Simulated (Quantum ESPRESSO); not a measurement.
# Bands by layer and vacuum level of bilayer MgCl2, part 5 of 6

How far below the vacuum do the levels of bilayer MgCl2 lie, and where along the normal do they sit?

Quantum ESPRESSO 7.5; DFT, PBEsol, plane waves, ultrasoft GBRV pseudopotentials, scalar-relativistic.

So far. Step 2 (The crystal that the slab is cut from): At this level the gap is 4.77 eV on the k-mesh of the self-consistent run, which can miss the band edges.

### Step 6. Projected DOS and spectra (continued)

Shapes are the site's partial DOS without matrix elements, which overweights lines from ligand s bands. Emission peaks, by row:

```
                line  energy (eV)  height (%)
           Cl K-beta       -1.313         100
Cl K-beta, E along x       -1.413         100
Cl K-beta, E along x      -0.2126       95.71
Cl K-beta, E along y       -1.413         100
Cl K-beta, E along y      -0.2126       95.71
Cl K-beta, E along z      -0.8126       140.8
             Cl L2,3       -12.66         100
             Mg L2,3       -12.86       92.66
             Mg L2,3       -2.713         100
             Mg L2,3       -2.013       27.97
             Mg L2,3       -1.513       10.68
```

The broadened DOS, unweighted empty DOS by E, zero at the valence-band maximum; read off at these points:

E (eV), broadened DOS, unweighted empty DOS (states/eV/cell) and a bar:
```
    4.250       0.00 
    4.500       0.00 
    4.750       0.03 
    5.000       0.12 #
    5.250       0.27 #
    5.500       0.40 ##
    5.750       0.55 ###
    6.000       0.88 ####
    6.250       1.45 #######
    6.500       2.21 ##########
    6.750       3.32 ################
    7.000       3.95 ###################
    7.250       3.72 #################
    7.500       3.99 ###################
    7.750       4.54 #####################
    8.000       5.12 ########################
    8.250       5.99 ############################
    8.462       6.41 ##############################
    8.500       6.41 ##############################
    8.750       6.02 ############################
```

Recipe: projected DOS times atomic cross section and asymmetry factor (linear light, 54.7° from the polarisation), occupied states only, a Lorentzian width of 0.05 eV growing by 0 eV per eV of binding energy, and a resolution of 0.3 eV. Each atom is damped by exp[−depth/(λ cos θ)], θ = 0° from the normal, λ from the universal curve. Curves are cut 10 eV under the photon energy, above any shell that the free atom's threshold puts out of reach, or at the lower edge of the window: 11.2 eV at 21.2 eV, 15 eV at 100 eV, 15 eV at 1486.7 eV, 15 eV at 5414.7 eV and 15 eV at 9251.7 eV. A star in tables and legends marks shells that hold the states left over by the projection (0.9 % of the filled ones), a stand-in for orbitals that the files don't project on. Matrix elements of the solid and inelastic losses aren't modelled, nor non-dipole terms, which matter above 3 keV.

Share of each shell in the spectrum's area (%), by photon energy:

```
shell  21.2 eV  100 eV  1486.7 eV  5414.7 eV  9251.7 eV
Cl 3s      0.0    22.9       51.9       76.7       84.1
Cl 3p     99.9    76.3       47.1       22.1       14.8
```

Cross sections used, in Mb an electron:

```
shell  21.2 eV  100 eV  1486.7 eV  5414.7 eV  9251.7 eV
Cl 3s        -    0.13     0.0012     5.8e-5     1.4e-5
Cl 3p      2.7    0.15     3.8e-4     5.6e-6     8.2e-7
```

### Step 7. Bands by layer

The bands are solved at chosen points on the fixed potential, and their plane-wave coefficients give each state's share by layer.

bands.in reads:

```
&control
  calculation = 'bands'
  prefix = 'pes'
  outdir = './tmp'
  pseudo_dir = './pp'
  verbosity = 'high'
/
&system
  ibrav = 0
  nat = 6
  ntyp = 2
  ecutwfc = 40.0
  ecutrho = 200.0
  occupations = 'smearing'
  nbnd = 35
  smearing = 'fd'
  degauss = 0.00147
/
&electrons
  conv_thr = 3.6e-08
  mixing_beta = 0.3
  electron_maxstep = 120
  mixing_mode = 'local-TF'
  diago_full_acc = .true.
/
ATOMIC_SPECIES
Cl 35.4500 cl_pbesol_v1.4.uspp.F.UPF
Mg 24.3050 mg_pbesol_v1.4.uspp.F.UPF
CELL_PARAMETERS angstrom
 3.933483200 0.000000000 0.000000000
 0.000000000 3.933483200 0.000000000
 0.000000000 0.000000000 23.326279140
ATOMIC_POSITIONS crystal
Cl 0.000000000 0.500000000 0.660904870
Mg 0.500000000 0.500000000 0.605099680
Cl 0.500000000 0.000000000 0.549782470
Cl 0.000000000 0.500000000 0.450217530
Mg 0.500000000 0.500000000 0.394900310
Cl 0.500000000 0.000000000 0.339095130
K_POINTS crystal
48
 0.50000000 0.50000000 0.00000000 1
 0.47500000 0.47500000 0.00000000 1
 0.45000000 0.45000000 0.00000000 1
 0.42500000 0.42500000 0.00000000 1
 0.40000000 0.40000000 0.00000000 1
 0.37500000 0.37500000 0.00000000 1
 ! [... 40 more points ...]
 0.50000000 0.42857143 0.00000000 1
 0.50000000 0.46428571 0.00000000 1
```

Run with:

```sh
$ OMP_NUM_THREADS=1 mpirun -n 4 pw.x -nk 4 -in bands.in > bands.out
```

What it wrote:

```text
[banner, memory and clock lines left out]
Program PWSCF v.7.5 starts

          URL

     Atomic positions and unit cell read from directory:
     ./tmp/pes.save/

     Message from routine setup:
     using ibrav=0 with symmetry is DISCOURAGED, use correct ibrav instead

     G-vector sticks info

     bravais-lattice index     =            0
     lattice parameter (alat)  =       7.4332  a.u.
     unit-cell volume          =    2435.5479 (a.u.)^3
     number of atoms/cell      =            6
     number of atomic types    =            2
     number of electrons       =        48.00
     number of Kohn-Sham states=           35
     kinetic-energy cutoff     =      40.0000  Ry
     charge density cutoff     =     200.0000  Ry
     Exchange-correlation= SLA  PW   PSX  PSC
                           (   1   4  10   8   0   0   0)

     celldm(1)=   7.433206  celldm(2)=   0.000000  celldm(3)=   0.000000
     celldm(4)=   0.000000  celldm(5)=   0.000000  celldm(6)=   0.000000

     crystal axes: (cart. coord. in units of alat)
               a(1) = (   1.000000   0.000000   0.000000 )
               a(2) = (   0.000000   1.000000   0.000000 )
               a(3) = (   0.000000   0.000000   5.930184 )

     reciprocal axes: (cart. coord. in units 2 pi/alat)
               b(1) = (  1.000000  0.000000  0.000000 )
               b(2) = (  0.000000  1.000000  0.000000 )
               b(3) = (  0.000000  0.000000  0.168629 )

     PseudoPot. # 1 for Cl read from file:
     ./pp/cl_pbesol_v1.4.uspp.F.UPF
     Pseudo is Ultrasoft + core correction, Zval =  7.0
     Generated by new atomic code, or converted to UPF format
     Using radial grid of  909 points,  6 beta functions with:
                l(1) =   0
                l(2) =   0
                l(3) =   1
                l(4) =   1
                l(5) =   2
                l(6) =   2
     Q(r) pseudized with  8 coefficients,  rinner =    1.300   1.300   1.300
                                                       1.300   1.300

     PseudoPot. # 2 for Mg read from file:
     ./pp/mg_pbesol_v1.4.uspp.F.UPF
     Pseudo is Ultrasoft, Zval = 10.0
     Generated by new atomic code, or converted to UPF format
     Using radial grid of  821 points,  7 beta functions with:
                l(1) =   0
                l(2) =   0
                l(3) =   0
                l(4) =   1
                l(5) =   1
                l(6) =   2
                l(7) =   2
     Q(r) pseudized with  8 coefficients,  rinner =    1.200   1.200   1.200
                                                       1.200   1.200

     atomic species   valence    mass     pseudopotential
     Cl                7.00    35.45000     Cl( 1.00)
     Mg               10.00    24.30500     Mg( 1.00)

      8 Sym. Ops. (no inversion) found

                                    s                        frac. trans.

      isym =  1     identity

 cryst.   s( 1) = (     1          0          0      )
                  (     0          1          0      )
                  (     0          0          1      )

 cart.    s( 1) = (  1.0000000  0.0000000  0.0000000 )
                  (  0.0000000  1.0000000  0.0000000 )
                  (  0.0000000  0.0000000  1.0000000 )

      isym =  2     180 deg rotation - cart. axis [0,0,1]

 cryst.   s( 2) = (    -1          0          0      )
                  (     0         -1          0      )
                  (     0          0          1      )

 cart.    s( 2) = ( -1.0000000  0.0000000  0.0000000 )
                  (  0.0000000 -1.0000000  0.0000000 )
                  (  0.0000000  0.0000000  1.0000000 )

      isym =  3     180 deg rotation - cart. axis [1,1,0]

 cryst.   s( 3) = (     0          1          0      )
                  (     1          0          0      )
                  (     0          0         -1      )

 cart.    s( 3) = (  0.0000000  1.0000000  0.0000000 )
                  (  1.0000000  0.0000000  0.0000000 )
                  (  0.0000000  0.0000000 -1.0000000 )

      isym =  4     180 deg rotation - cart. axis [1,-1,0]

 cryst.   s( 4) = (     0         -1          0      )
                  (    -1          0          0      )
                  (     0          0         -1      )

 cart.    s( 4) = (  0.0000000 -1.0000000  0.0000000 )
                  ( -1.0000000  0.0000000  0.0000000 )
                  (  0.0000000  0.0000000 -1.0000000 )

      isym =  5     inv. 180 deg rotation - cart. axis [0,1,0]

 cryst.   s( 5) = (     1          0          0      )
[...]
cart.    s( 5) = (  1.0000000  0.0000000  0.0000000 )
[...]
isym =  6     inv. 180 deg rotation - cart. axis [1,0,0]

 cryst.   s( 6) = (    -1          0          0      )
[...]
cart.    s( 6) = ( -1.0000000  0.0000000  0.0000000 )
[...]
isym =  7     inv.  90 deg rotation - cart. axis [0,0,-1]

 cryst.   s( 7) = (     0          1          0      )
                  (    -1          0          0      )
                  (     0          0         -1      )

 cart.    s( 7) = (  0.0000000 -1.0000000  0.0000000 )
                  (  1.0000000  0.0000000  0.0000000 )
                  (  0.0000000  0.0000000 -1.0000000 )

      isym =  8     inv.  90 deg rotation - cart. axis [0,0,1]

 cryst.   s( 8) = (     0         -1          0      )
                  (     1          0          0      )
                  (     0          0         -1      )

 cart.    s( 8) = (  0.0000000  1.0000000  0.0000000 )
                  ( -1.0000000  0.0000000  0.0000000 )
                  (  0.0000000  0.0000000 -1.0000000 )

   Cartesian axes

     site n.     atom                  positions (alat units)
         1        Cl     tau(   1) = (   0.0000000   0.5000000   3.9192875  )
         2        Mg     tau(   2) = (   0.5000000   0.5000000   3.5883524  )
         3        Cl     tau(   3) = (   0.5000000   0.0000000   3.2603112  )
         4        Cl     tau(   4) = (   0.0000000   0.5000000   2.6698728  )
         5        Mg     tau(   5) = (   0.5000000   0.5000000   2.3418315  )
         6        Cl     tau(   6) = (   0.5000000   0.0000000   2.0108965  )

   Crystallographic axes

     site n.     atom                  positions (cryst. coord.)
         1        Cl     tau(   1) = (  0.0000000  0.5000000  0.6609049  )
         2        Mg     tau(   2) = (  0.5000000  0.5000000  0.6050997  )
         3        Cl     tau(   3) = (  0.5000000  0.0000000  0.5497825  )
         4        Cl     tau(   4) = (  0.0000000  0.5000000  0.4502175  )
         5        Mg     tau(   5) = (  0.5000000  0.5000000  0.3949003  )
         6        Cl     tau(   6) = (  0.5000000  0.0000000  0.3390951  )

[...]
k(    7) = (   0.3500000   0.3500000   0.0000000), wk =   0.0416667
        k(    8) = (   0.3250000   0.3250000   0.0000000), wk =   0.0416667
        k(    9) = (   0.3000000   0.3000000   0.0000000), wk =   0.0416667
        k(   10) = (   0.2750000   0.2750000   0.0000000), wk =   0.0416667
        k(   11) = (   0.2500000   0.2500000   0.0000000), wk =   0.0416667
        k(   12) = (   0.2250000   0.2250000   0.0000000), wk =   0.0416667
        k(   13) = (   0.2000000   0.2000000   0.0000000), wk =   0.0416667
        k(   14) = (   0.1750000   0.1750000   0.0000000), wk =   0.0416667
        k(   15) = (   0.1500000   0.1500000   0.0000000), wk =   0.0416667
        k(   16) = (   0.1250000   0.1250000   0.0000000), wk =   0.0416667
[...]
cryst. coord.
[...]
k(   41) = (   0.5000000   0.2142857   0.0000000), wk =   0.0416667
        k(   42) = (   0.5000000   0.2500000   0.0000000), wk =   0.0416667
        k(   43) = (   0.5000000   0.2857143   0.0000000), wk =   0.0416667
        k(   44) = (   0.5000000   0.3214286   0.0000000), wk =   0.0416667
        k(   45) = (   0.5000000   0.3571429   0.0000000), wk =   0.0416667
        k(   46) = (   0.5000000   0.3928571   0.0000000), wk =   0.0416667
        k(   47) = (   0.5000000   0.4285714   0.0000000), wk =   0.0416667
        k(   48) = (   0.5000000   0.4642857   0.0000000), wk =   0.0416667

     Dense  grid:   116283 G-vectors     FFT dimensions: (  36,  36, 200)

     Smooth grid:    83057 G-vectors     FFT dimensions: (  30,  30, 180)

     Dynamical RAM for                 wfc:       5.56 MB

     Dynamical RAM for     wfc (w. buffer):       5.56 MB

     Dynamical RAM for           str. fact:       3.55 MB

     Dynamical RAM for           local pot:       0.00 MB

     Dynamical RAM for          nlocal pot:      17.46 MB

     Dynamical RAM for                qrad:       3.03 MB

     Dynamical RAM for          rho,v,vnew:      11.26 MB

     Dynamical RAM for           G-vectors:       7.29 MB

     Dynamical RAM for          h,s,v(r/c):       0.22 MB

     Dynamical RAM for          <psi|beta>:       0.06 MB

     Dynamical RAM for                 psi:      11.11 MB

     Dynamical RAM for                hpsi:      11.11 MB

     Dynamical RAM for                spsi:      11.11 MB

     Dynamical RAM for      wfcinit/wfcrot:      11.14 MB

     Dynamical RAM for           addusdens:      94.04 MB

     The potential is recalculated from file :
     ./tmp/pes.save/charge-density

     negative rho (up, down):  6.131E-02 0.000E+00
     Starting wfcs are   26 randomized atomic wfcs +    9 random wfcs

     Band Structure Calculation
     Davidson diagonalization with overlap

     Computing kpt #:     1  of    12 on this pool

     Computing kpt #:     2  of    12 on this pool

     Computing kpt #:     3  of    12 on this pool

     Computing kpt #:     4  of    12 on this pool

     Computing kpt #:     5  of    12 on this pool

     Computing kpt #:     6  of    12 on this pool

     Computing kpt #:     7  of    12 on this pool

     Computing kpt #:     8  of    12 on this pool

     Computing kpt #:     9  of    12 on this pool

     Computing kpt #:    10  of    12 on this pool

     Computing kpt #:    11  of    12 on this pool

     Computing kpt #:    12  of    12 on this pool

     ethr =  7.50E-11,  avg # of iterations = 64.2

     End of band structure calculation

          k = 0.5000 0.5000 0.0000 ( 10372 PWs)   bands (ev):

   -77.3471 -77.3471 -44.3283 -44.3283 -44.3049 -44.3049 -44.3023 -44.3023
   -16.9433 -16.9433 -16.8703 -16.8703  -7.4379  -7.0841  -6.2950  -5.8936
    -5.8852  -5.5036  -5.4021  -5.4021  -5.1897  -5.1897  -4.9297  -4.4979
     2.3921   2.3921   3.1984   3.1984   3.8412   4.4107   5.1177   5.6228
     6.3482   7.0246   7.3041

          k = 0.4750 0.4750 0.0000 ( 10368 PWs)   bands (ev):

   -77.3471 -77.3471 -44.3283 -44.3283 -44.3049 -44.3049 -44.3023 -44.3023
   -16.9460 -16.9436 -16.8718 -16.8716  -7.4300  -7.0803  -6.2970  -5.8960
    -5.8813  -5.5346  -5.4059  -5.3621  -5.1921  -5.1883  -4.9168  -4.4964
     2.4054   2.4120   3.2068   3.2100   3.8567   4.4065   5.1294   5.6176
     6.3036   6.9611   7.2017

          k = 0.4500 0.4500 0.0000 ( 10386 PWs)   bands (ev):

   -77.3471 -77.3471 -44.3283 -44.3283 -44.3049 -44.3049 -44.3023 -44.3023
   -16.9545 -16.9448 -16.8762 -16.8754  -7.4064  -7.0687  -6.3029  -5.9031
    -5.8695  -5.5811  -5.4164  -5.2891  -5.1975  -5.1837  -4.8814  -4.4920
     2.4445   2.4710   3.2331   3.2443   3.9014   4.3932   5.1634   5.6036
     6.1729   6.7736   6.9388

          k = 0.4250 0.4250 0.0000 ( 10366 PWs)   bands (ev):

   -77.3471 -77.3471 -44.3283 -44.3283 -44.3048 -44.3048 -44.3022 -44.3022
   -16.9689 -16.9477 -16.8823 -16.8809  -7.3674  -7.0494  -6.3122  -5.9151
    -5.8495  -5.6189  -5.4316  -5.2131  -5.2018  -5.1697  -4.8307  -4.4854
     2.5065   2.5666   3.2803   3.2996   3.9697   4.3687   5.2163   5.5851
     5.9713   6.5021   6.6446

          k = 0.4000 0.4000 0.0000 ( 10376 PWs)   bands (ev):

[...]
5.7298   6.2039   6.3431

          k = 0.3750 0.3750 0.0000 ( 10382 PWs)   bands (ev):

[...]
5.5440   5.9216   6.0426

          k = 0.3500 0.3500 0.0000 ( 10402 PWs)   bands (ev):

[...]
5.5159   5.7159   5.7588

          k = 0.3250 0.3250 0.0000 ( 10406 PWs)   bands (ev):

[...]
5.4526   5.6279   5.6605

          k = 0.3000 0.3000 0.0000 ( 10414 PWs)   bands (ev):

[...]
5.2216   5.6760   5.7030

          k = 0.2750 0.2750 0.0000 ( 10419 PWs)   bands (ev):

[...]
5.0754   5.5783   5.6786

          k = 0.2500 0.2500 0.0000 ( 10437 PWs)   bands (ev):

[...]
5.0519   5.4167   5.5589

          k = 0.2250 0.2250 0.0000 ( 10405 PWs)   bands (ev):

[...]
5.0716   5.2851   5.5184

          k = 0.2000 0.2000 0.0000 ( 10425 PWs)   bands (ev):

[...]
5.1016   5.2076   5.5367

          k = 0.1750 0.1750 0.0000 ( 10447 PWs)   bands (ev):

[...]
5.1082   5.2901   5.5826

          k = 0.1500 0.1500 0.0000 ( 10453 PWs)   bands (ev):

[...]
5.0773   5.4761   5.6250

          k = 0.1250 0.1250 0.0000 ( 10459 PWs)   bands (ev):

[...]
5.0205   5.6394   5.6667

[...]
k = 0.5000 0.2143 0.0000 ( 10376 PWs)   bands (ev):

[...]
5.6167   5.6296   5.8386

          k = 0.5000 0.2500 0.0000 ( 10372 PWs)   bands (ev):

[...]
5.5708   5.6588   5.9677

          k = 0.5000 0.2857 0.0000 ( 10368 PWs)   bands (ev):

[...]
5.5389   5.7114   6.1367

          k = 0.5000 0.3214 0.0000 ( 10370 PWs)   bands (ev):

[...]
5.7593   5.8978   6.3402

          k = 0.5000 0.3571 0.0000 ( 10348 PWs)   bands (ev):

[...]
5.8891   6.2308   6.5713

          k = 0.5000 0.3929 0.0000 ( 10350 PWs)   bands (ev):

[...]
6.0389   6.5400   6.8156

          k = 0.5000 0.4286 0.0000 ( 10374 PWs)   bands (ev):

   -77.3471 -77.3471 -44.3283 -44.3283 -44.3049 -44.3048 -44.3023 -44.3022
   -16.9509 -16.9478 -16.8777 -16.8747  -7.4066  -7.0705  -6.2995  -5.9015
    -5.8718  -5.6027  -5.3642  -5.3173  -5.1960  -5.1876  -4.8809  -4.4915
     2.4551   2.4643   3.2275   3.2510   3.9034   4.3889   5.1642   5.5982
     6.1891   6.7908   7.0450

          k = 0.5000 0.4643 0.0000 ( 10366 PWs)   bands (ev):

   -77.3471 -77.3471 -44.3283 -44.3283 -44.3049 -44.3049 -44.3023 -44.3023
   -16.9452 -16.9444 -16.8722 -16.8714  -7.4299  -7.0803  -6.2968  -5.8959
    -5.8814  -5.5384  -5.3920  -5.3720  -5.1915  -5.1892  -4.9165  -4.4963
     2.4079   2.4102   3.2056   3.2116   3.8571   4.4061   5.1296   5.6172
     6.3042   6.9621   7.2257

     XML data file, pseudopotentials, collected wavefunctions

                                        0.00s GPU  (     762 calls)
```

Elapsed: 74 s, on 4 MPI ranks of Arm Neoverse V2, shared host; 4.9 min of CPU time.

A(k,E), total over k along the path and E. Zero: valence-band maximum.

Ten even steps from '0' (0.01 eV⁻¹) to '9' (5.31 eV⁻¹), each cell a mean:
```
332100122343333322332210000233
000000002222222232100000000000
000000000122222100000000000000
000000000001110000000000000000
000000000000000000000000000000
000000000000000000000000000000
000000000000000000000000000000
000000000000000000000000000000
000000000000000000000000000000
000000000000000000000000000000
000001111111211111111111100000
334456678899999888777776654333
999887776655555667777778899999
999888777899999887777777777899
444445567765555654433334455444
333344431111111123433333333333
222210000000000000112222222222
000000000000000000000000000000
000000000000000000000000000000
000000000000000000000000000000
000000000000000000000000000000
000000000000000000000000000000
```
Columns: k along the path (Å⁻¹) from 0 to 2.73; rows upwards: E (eV) from -6.51 to 6.89.

A(k,E), top over k along the path and E. Zero: valence-band maximum.

Ten even steps from '0' (0.00 eV⁻¹) to '9' (1.84 eV⁻¹), each cell a mean:
```
332100122233233311111110000233
000000002232222221000000000000
000000000122222100000000000000
000000000001110000000000000000
000000000000000000000000000000
000000000000000000000000000000
000000000000000000000000000000
000000000000000000000000000000
000000000000000000000000000000
000000000000000000000000000000
000000011111111111122211100000
223344556778888888877777643322
999887766555554444455566899999
777777777788888765444344445677
444444555554445554322222233334
223333321110001124554444444332
221110000000000000112222111222
000000000000000000000000000000
000000000000000000000000000000
000000000000000000000000000000
000000000000000000000000000000
000000000000000000000000000000
```
Columns: k along the path (Å⁻¹) from 0 to 2.73; rows upwards: E (eV) from -6.51 to 6.89.

A(k,E), middle over k along the path and E. Zero: valence-band maximum.

Ten even steps from '0' (0.01 eV⁻¹) to '9' (2.25 eV⁻¹), each cell a mean:
```
322100111344444212322210000223
000000001111211121000000000000
000000000111111100000000000000
000000000001110000000000000000
000000000000000000000000000000
000000000000000000000000000000
000000000000000000000000000000
000000000000000000000000000000
000000000000000000000000000000
000000000000000000000000000000
000001111111211111111111110000
334456778899999988877776654433
666655555544444555566666677666
999988765678988776666666667899
444444567765556654433334454444
223345432111111134332223333222
333211000000000000122222222333
000000000000000000000000000000
000000000000000000000000000000
000000000000000000000000000000
000000000000000000000000000000
000000000000000000000000000000
```
Columns: k along the path (Å⁻¹) from 0 to 2.73; rows upwards: E (eV) from -6.51 to 6.89.

[end of part 5 of 6]

[Logs are printed without paths, hosts, clocks, repeated set-up lines and the standing remarks that a program may print on its own settings, such as how far it seeks lower states.]

[Hosts, paths, dates, database ids (printed as entryN), source tags and the programs' standing remarks are cut or masked in the printed files.]

[Maps of the electrostatic potential energy from the unnamed code leave out the sawtooth potential of an applied field or a dipole correction, so their vacuum need not be flat; work functions include it.]
